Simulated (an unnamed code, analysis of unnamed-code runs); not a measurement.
# Where V_B puts its levels in the gap of BP (F-43m)

Charge states of V_B in BP (F-43m), set against the band edges. Model: a cell of 64 host atoms with 1 B taken out.

Calculated with the unnamed code; place-levels on r2SCAN runs: charge-transition levels and formation energies with image-charge correction and potential alignment at the atomic sites.

In doubt: warnings of the run leave room for a lower electronic state (in some of the runs), so energies may not be the lowest and differences between runs may mislead.

### Step 1. Starting point

The cell holds 63 atoms: 31 B and 32 P. Cell: a = 9.073 Å, b = 9.073 Å, c = 9.073 Å, α = 90.0°, β = 90.0°, γ = 90.0°. It derives from BP (space group F-43m). Nearest the centre at fractional (0.500, 0.500, 0.500): P8 at 1.96 Å, P31 at 1.96 Å, P53 at 1.96 Å, P46 at 1.96 Å, B58 at 3.21 Å, B59 at 3.21 Å, B57 at 3.21 Å, B19 at 3.21 Å.

The host's dielectric constants go in as inputs: 9.30 for the electrons alone, 9.45 with the ions, computed on the host (DFPT, PBEsol, on the LDA cell), and a cell off the functional's own equilibrium shifts the ionic part.

The cell's shortest repeat is 9.1 Å.

### Step 2. The runs of each charge state

A transition level is the Fermi level at which two charge states cost the same, so each charge needs its own total energy, at its own relaxed structure.

Each atom starts 0.05 Å or so off its site in a random direction: a symmetric start keeps its symmetry, and would miss off-centre moves and Jahn–Teller distortions. Forces are taken at the zone centre alone. The cell holds 1 electron more than the neutral one, with a uniform background that keeps it neutral on the whole. The moment is locked at 2 μB to get this spin state; other moments, where tried, are runs of their own.

The sampling was tested on the host first: at the k-points planned (1x1x1 Gamma-centred) its energy lies 0.108 eV an atom from the dense-mesh value, so the final energies take a denser sampling.

One state's input; the others differ in charge, spin, start and seed, and in occupations where the table says so.

Input file qm1_M2.relax_smeared/input.yaml:

```yaml
crystal:
  lattice:
    - [9.07280782, 0.0, 0.0]
    - [0.0, 0.0, -9.07280782]
    - [0.0, 9.07280782, 0.0]
  atoms:
    - { symbol: B, position: [0.0, 0.0, 0.0] }
    - { symbol: B, position: [0.0, 0.25, 0.25] }
[... 5 atom lines left out ...]
    - { symbol: P, position: [0.375, 0.375, 0.375] }
[... 3 atom lines left out ...]
    - { symbol: B, position: [0.25, 0.25, 0.5] }
[... 1 atom line left out ...]
    - { symbol: P, position: [0.125, 0.375, 0.625] }
[... 4 atom lines left out ...]
    - { symbol: B, position: [0.25, 0.5, 0.25] }
[... 7 atom lines left out ...]
    - { symbol: B, position: [0.25, 0.5, 0.75] }
    - { symbol: B, position: [0.25, 0.75, 0.5] }
[... 2 atom lines left out ...]
    - { symbol: P, position: [0.375, 0.625, 0.625] }
[... 2 atom lines left out ...]
    - { symbol: B, position: [0.5, 0.25, 0.25] }
[... 3 atom lines left out ...]
    - { symbol: P, position: [0.625, 0.375, 0.125] }
[... 1 atom line left out ...]
    - { symbol: P, position: [0.875, 0.375, 0.375] }
[... 1 atom line left out ...]
    - { symbol: B, position: [0.5, 0.25, 0.75] }
[... 1 atom line left out ...]
    - { symbol: B, position: [0.75, 0.25, 0.5] }
[... 1 atom line left out ...]
    - { symbol: P, position: [0.625, 0.375, 0.625] }
[... 3 atom lines left out ...]
    - { symbol: B, position: [0.5, 0.75, 0.25] }
    - { symbol: B, position: [0.75, 0.5, 0.25] }
[... 1 atom line left out ...]
    - { symbol: P, position: [0.625, 0.625, 0.375] }
[... 3 atom lines left out ...]
    - { symbol: B, position: [0.5, 0.75, 0.75] }
    - { symbol: B, position: [0.75, 0.5, 0.75] }
    - { symbol: B, position: [0.75, 0.75, 0.5] }
[... 2 atom lines left out ...]
    - { symbol: P, position: [0.875, 0.625, 0.625] }
    - { symbol: P, position: [0.875, 0.875, 0.875] }
  host:
    repeats: [2, 2, 2]
    atoms:
      - { symbol: B, position: [0.0, 0.0, 0.0] }
      - { symbol: B, position: [0.0, 0.5, 0.5] }
      # ... 6 more atoms of the perfect host
total_charge: -1
basis:
  ecutwfc: 500
  xc_grid: 2
hamiltonian:
  xc: r2scan
kpoints:
  mp_grid: { grid: [1, 1, 1] }
magnetization:
  spin_polarized: true
  initial_magnetization: 2
  spin_locking: { lock_magnetization: hard }
scf:
  occupations: { method: fermi_dirac, width: 0.01 }
  max_iter: 100
output:
  forces: true
  charged_corrections:
    epsilon: 9.3
    static_epsilon: 9.45
    defect_position: [0.5, 0.5, 0.5]
relax:
  f_tol: 0.01
  max_steps: 80
  random_displacement: { amplitude: 0.05, seed: 138 }
checkpoint:
  write: "../qm1_M2.relax_smeared.run"
  compress: false
  write_wavefunctions: true
  write_every: 100000
```

The run is started by

```console
$ dft run input.yaml --threads 4 --pin off --max-ram 7536MiB --backend cpu --events-out ev --progress --plain --runs-dir out
```

Defect states can disperse in a cell of this size, so the energy is taken again at a 2×2×2 shifted mesh, on the relaxed structure.

The run of this state that the levels use, under r2SCAN:

Input file qm1_M2.point/input.yaml:

```yaml
crystal:
  checkpoint: "../qm1_M2.relax_smeared.run"
  host: checkpoint
total_charge: -1
basis:
  ecutwfc: 500
  xc_grid: 2
hamiltonian:
  xc: r2scan
kpoints:
  mp_grid: { grid: [2, 2, 2], shift: [0.5, 0.5, 0.5] }
magnetization:
  spin_polarized: true
  initial_magnetization: 2
  spin_locking: { lock_magnetization: hard }
scf:
  occupations: { method: fermi_dirac, width: 0.01 }
  max_iter: 100
output:
  forces: true
  eigenvalues: true
  charged_corrections:
    epsilon: 9.3
    static_epsilon: 9.45
    defect_position: [0.5, 0.5, 0.5]
  eigenstates: { localisation: true }
  populations: true
  efg: {}
  band_densities: [{ bands: [v1, v1] }, { bands: [c1, c1] }]
  write_density: true
  write_potential: true
  volumetric_format: npy
checkpoint:
  read: "../qm1_M2.relax_smeared.run"
  write: "../qm1_M2.point.run"
  compress: false
  write_wavefunctions: false
  write_every: 100000
```

Relaxations under r2SCAN at the zone centre alone; times on 4 threads of Arm Neoverse V1, shared host:

| charge | moment (μB) | occupations | outcome | steps | largest displacement against the far atoms (Å) | time |
| --- | --- | --- | --- | --- | --- | --- |
| 0 | 3 | fermi-dirac | converged | 5 | 0.07 | 89 s |
| −1 | 2 | fermi-dirac | converged | 11 | 0.06 | 4 min |
| −2 | 1 | fermi-dirac | converged | 11 | 0.05 | 6.5 min |

Single points under r2SCAN at a 2×2×2 shifted mesh; times on 4 threads of Arm Neoverse V1, shared host:

| charge | moment (μB) | occupations | outcome | time |
| --- | --- | --- | --- | --- |
| 0 | 3 | fermi-dirac | converged | 3.2 min |
| −1 | 2 | fermi-dirac | converged | 3.1 min |
| −2 | 1 | fermi-dirac | converged | 3.5 min |

Distances (Å) from the ideal centre to the nearest atoms after relaxation with r2SCAN:

| charge | moment (μB) | 1. | 2. | 3. | 4. | 5. | 6. |
| --- | --- | --- | --- | --- | --- | --- | --- |
| −2 | 1 | P 1.99 | P 1.99 | P 1.99 | P 1.99 | B 3.19 | B 3.19 |
| −1 | 2 | P 2.00 | P 2.00 | P 2.00 | P 2.01 | B 3.17 | B 3.17 |
| 0 | 3 | P 2.03 | P 2.04 | P 2.04 | P 2.04 | B 3.21 | B 3.21 |

### Step 3. Placing the levels, r2SCAN

A charged cell interacts with its images and the background, and its potential has another zero than the host's. place-levels removes the first by a point-charge model, screened by the static dielectric constant since the ions have relaxed around the charge, and the second by comparing potentials at atoms far from the defect.

The host is a run of the defect-free crystal in the same cutoffs, grids and k-points, so that basis and sampling errors cancel in part in the differences. The host is run in a cell of 8 atoms on a matching mesh. Its band edges are searched through the zone by a band path, so the gap is smaller than, or equal to, that on the mesh. Chemical potentials are energies per atom of B (alpha-rhombohedral (B12)), run with the same functional and cutoff.

Input file levels.point.yaml:

```yaml
host:
  run: host.point.run
states: [q0_M3.point.run, qm1_M2.point.run, qm2_M1.point.run]
geometry_from:
  q0_M3.point.run: q0_M3.relax_smeared.run
  qm1_M2.point.run: qm1_M2.relax_smeared.run
  qm2_M1.point.run: qm2_M1.relax_smeared.run
chemical_potentials:
  B:
    energy: -156.553983
    dataset: "<sha256 of the dataset>"
epsilon: 9.3
static_epsilon: 9.45
vertical:
  - { from: qm1_M2.point.run, to: qm1_M2.point_neutral.run }
  - { from: qm2_M1.point.run, to: qm2_M1.point_neutral.run }
```

The run is started by

```console
$ dft place-levels levels.point.yaml -- --threads 4 --pin off --max-ram 7536MiB
```

Numbers of over 12 decimals in the logs are rounded to 6 here.

The log of the run:

```text
[... repeated set-up lines and file paths are left out, and long positions are rounded to six places ...]
(0/-1) 0.545 eV above the valence edge, 0.865 eV under the conduction edge
(-1/-2) 1.391 eV above the valence edge, 0.019 eV under the conduction edge
formation energy of charge 0: +4.453 eV with the Fermi level at the valence edge
formation energy of charge -1: +4.998 eV with the Fermi level at the valence edge
formation energy of charge -2: +6.389 eV with the Fermi level at the valence edge
vertical -1 to 0: no energy, since no alignment is typed
  the change from vertical[0].from (qm1_M2.point.run) to vertical[0].to (qm1_M2.point_neutral.run): by its potential at epsilon 9.3 it stands at 0.500 0.500 0.501, with an rms radius of about 3.0 Å (1.8 1.7 1.7 Å across the planes of the cell's vectors); [...]
vertical -2 to 0: no energy, since no alignment is typed
  the change from vertical[1].from (qm2_M1.point.run) to vertical[1].to (qm2_M1.point_neutral.run): by its potential at epsilon 9.3 it stands at 0.499 0.499 0.499, with an rms radius of about 3.1 Å (1.8 1.8 1.7 Å across the planes of the cell's vectors); [...]
  edges by r2scan, gap 1.410 eV; the host is sampled to repeats of 25.66 Å
  the defect's cells are sampled to repeats of 25.66 Å, like sampling
  charge 0: +0.000 eV for its dipole among its images, +0.000 omitted
  charge -1: -29163.1757 eV with its correction of +0.382 eV, at epsilon 9.45, aligned at sites: -0.1439 eV, mean over 35 atomic sites at or beyond 4.54 Å from the defect at [0.5000, 0.5000, 0.5000], with +0.000000 for the charge's moments and without [...]
  charge -2: -29152.5359 eV with its correction of +1.142 eV, at epsilon 9.45, aligned at sites: -0.0947 eV, mean over 35 atomic sites at or beyond 4.54 Å from the defect at [0.5000, 0.5000, 0.5000], with +0.000000 for the charge's moments and without [...]
  of states[0] (q0_M3.point.run): stability_check_not_made
  of states[1] (qm1_M2.point.run): it parts from the run at its places by a charge that spreads by about 1.8 Å along one vector (1.6 Å or more is wide), by its potential at epsilon 9.3, taken for that of held ions (one typed too small widens it), where the [...]
  of states[2] (qm2_M1.point.run): it parts from the run at its places by a charge that spreads by about 1.8 Å along one vector (1.6 Å or more is wide), by its potential at epsilon 9.3, taken for that of held ions (one typed too small widens it), where the [...]
  of vertical[0].from (qm1_M2.point.run): stability_check_not_made; [...]
  of vertical[0].to (qm1_M2.point_neutral.run): stability_check_not_made
  of vertical[1].from (qm2_M1.point.run): stability_check_not_made; of the run under geometry_from: minimisation_begun; [...]
  of vertical[1].to (qm2_M1.point_neutral.run): stability_check_not_made
```

Wall time 0.36 s (4 threads of Arm Neoverse V1, shared host).

Levels between the charges placed, in eV above the valence top:

```csv
,gap (eV),(0/−1),(−1/−2)
r2SCAN,1.41,0.55,1.39
```

Corrections by state:

```
charge  moment (μB)  image terms and alignment (eV)  band filling (eV)  ε used  over the lowest of its charge, as the program ranks them, band filling apart (eV)
     0          3.0                           0.000                  -       -                                                                              0.000
    −1          2.0                           0.382                  -    9.45                                                                              0.000
    −2          1.0                           1.142                  -    9.45                                                                              0.000
```

The charged structures listed were also run neutral, and place-levels reads from each pair, by the potential or the spins, how wide the charge is by which they differ; that can be the carrier of either run.

```csv
charge,rms radius (Å),spread where it is widest against the cell (Å),wide from (Å),reading
−1,3.0,1.83,1.57,wide
−2,3.1,1.82,1.57,wide
```

The neutral runs of these pairs need not share the spin of the lowest neutral state, and very wide values only mean spread over the cell.

From the program's caveats on the states, each cut to its opening words:

- charge 0 (3 μB), −1 (2 μB), −2 (1 μB): flagged: stability check not made
- charge −1 (2 μB), −2 (1 μB): it parts from the run at its places by a charge that spreads by about 1.8 Å along one vector (1.6 Å or more is wide), by its potential at epsilon 9.3, taken [...]
- charge −1 (2 μB): the host's ions (past the first shell or, of a walk that freed a part, those that it held) aren't shown at rest: they stand up to 0.033 Å off their sites, 1.33 [...]
- charge −2 (1 μB): its alignment with the host at atomic sites is doubtful: the mean over the far sites moves by -0.0716 eV from their farther parts to their nearer, more than [...]

The host's formation energy from the elements is -0.484 eV per atom; it sets how far the chemical potentials can move.

Limit set by the element alone; other compounds of these elements are not counted. Chemical potentials from the elements' reference states: B 0.00 eV, P -0.97 eV. Formation energy by charge state (B-rich; gap 1.41 eV):

```
charge  at valence top (eV)  at conduction bottom (eV)  correction included (eV)
     0                 4.45                       4.45                      0.00
    −1                 5.00                       3.59                      0.38
    −2                 6.39                       3.57                      1.14
```

(Fermi level (eV), lowest formation energy (eV)): (0.00, 4.45), (0.13, 4.45), (0.26, 4.45), (0.38, 4.45), (0.51, 4.45), (0.64, 4.36), (0.77, 4.23), (0.90, 4.10), (1.03, 3.97), (1.15, 3.84), (1.28, 3.72), (1.41, 3.57)

Limit set by the element alone; other compounds of these elements are not counted. Chemical potentials from the elements' reference states: P 0.00 eV, B -0.97 eV. Formation energies (P-rich), with the Fermi level at the valence top and at the conduction bottom (gap 1.41 eV):

| charge | at valence top (eV) | at conduction bottom (eV) | correction included (eV) |
| --- | --- | --- | --- |
| 0 | 3.48 | 3.48 | 0.00 |
| −1 | 4.03 | 2.62 | 0.38 |
| −2 | 5.42 | 2.60 | 1.14 |

```json
{"Fermi level (eV)": "0.00", "lowest formation energy (eV)": "3.48"}
{"Fermi level (eV)": "0.13", "lowest formation energy (eV)": "3.48"}
{"Fermi level (eV)": "0.26", "lowest formation energy (eV)": "3.48"}
{"Fermi level (eV)": "0.38", "lowest formation energy (eV)": "3.48"}
{"Fermi level (eV)": "0.51", "lowest formation energy (eV)": "3.48"}
{"Fermi level (eV)": "0.64", "lowest formation energy (eV)": "3.39"}
{"Fermi level (eV)": "0.77", "lowest formation energy (eV)": "3.26"}
{"Fermi level (eV)": "0.90", "lowest formation energy (eV)": "3.13"}
{"Fermi level (eV)": "1.03", "lowest formation energy (eV)": "3.00"}
{"Fermi level (eV)": "1.15", "lowest formation energy (eV)": "2.88"}
{"Fermi level (eV)": "1.28", "lowest formation energy (eV)": "2.75"}
{"Fermi level (eV)": "1.41", "lowest formation energy (eV)": "2.60"}
```

### Step 4. A changed set-up

The levels are placed again with one choice changed, to see how much they rest on it.

levels.try0.yaml is levels.point.yaml with these lines changed:

```diff
-epsilon: 9.3
-static_epsilon: 9.45
+epsilon: 1.0001
+static_epsilon: 1.0001
```

The run is started by

```console
$ dft place-levels levels.try0.yaml -- --threads 4 --pin off --max-ram 7536MiB
```

The log of the run:

```text
(0/-1) 1.475 eV above the valence edge (+1.844 eV without the band-filling correction), in the conduction band; not on the lower envelope
[...]
formation energy of charge 0: +4.453 eV with the Fermi level at the valence edge
formation energy of charge -1: +5.928 eV with the Fermi level at the valence edge
formation energy of charge -2: +7.338 eV with the Fermi level at the valence edge
vertical -1 to 0: no energy, since no alignment is typed
vertical -2 to 0: no energy, since no alignment is typed
  edges by r2scan, gap 1.410 eV; the host is sampled to repeats of 25.66 Å
[... the lines on each state left out ...]
```

Run time: 0.35 s. Hardware: 4 threads of Arm Neoverse V1, shared host.

The change: no screening of the image charge.

Levels in eV above the valence top; the changed ones are not the defect's:

```
           gap (eV)  (0/−1)  (−1/−2)
  changed      1.41    1.47     1.41
as set up      1.41    0.55     1.39
```

The largest shift is 0.93 eV, band-filling terms included.

### Step 5. Results

```yaml
gap_of_the_host: 1.41 eV (r2SCAN)
level_0_minus_1: 0.55 eV above the valence top
level_minus_1_minus_2: 1.39 eV above the valence top
lowest_of_the_charges_placed_just_above_the_valence_top_0p02_ev: 0
lowest_of_the_charges_placed_just_below_the_conduction_bottom_0p02_ev: −1
lowest_formation_energy_at_mid_gap_of_the_charges_run_b_rich: 4.29 eV
lowest_formation_energy_at_mid_gap_of_the_charges_run_p_rich: 3.32 eV
```

What this shows: Of the charges placed (−2, −1 and 0), the lowest changes at 0.55 eV (0/−1) above the valence top, in a gap of 1.41 eV. (−1/−2) lies 0.02 eV from a band edge, less than the doubt on such levels. Charges above 0 were not placed, so these runs say nothing of levels that involve them. States placed: 0 at 3 μB; −1 at 2 μB; −2 at 1 μB. Other spin states or structures, where not listed, weren't placed. The program doubts the alignment of potentials for at least one state, a sign that the cell is small. Keep in mind: r2SCAN makes the gap too small and tends to spread out bound carriers; force components of up to 0.43 eV/Å remain in a run at the final settings.

[Logs are printed without paths, hosts, clocks, repeated set-up lines and the standing remarks that a program may print on its own settings, such as how far it seeks lower states.]

[Hosts, paths, dates, database ids (printed as entryN), source tags and the programs' standing remarks are cut or masked in the printed files.]

[Where a table of states has a column of steps, it counts the stored structures, which are thinned; the runs took as many ionic steps or more.]

[A defect's name tells the site on which it was built; relaxed atoms can leave that site.]

[For some hosts the program warned that the k-mesh of the response run may be too coarse for force constants and the static dielectric constant; such warnings are not shown here.]
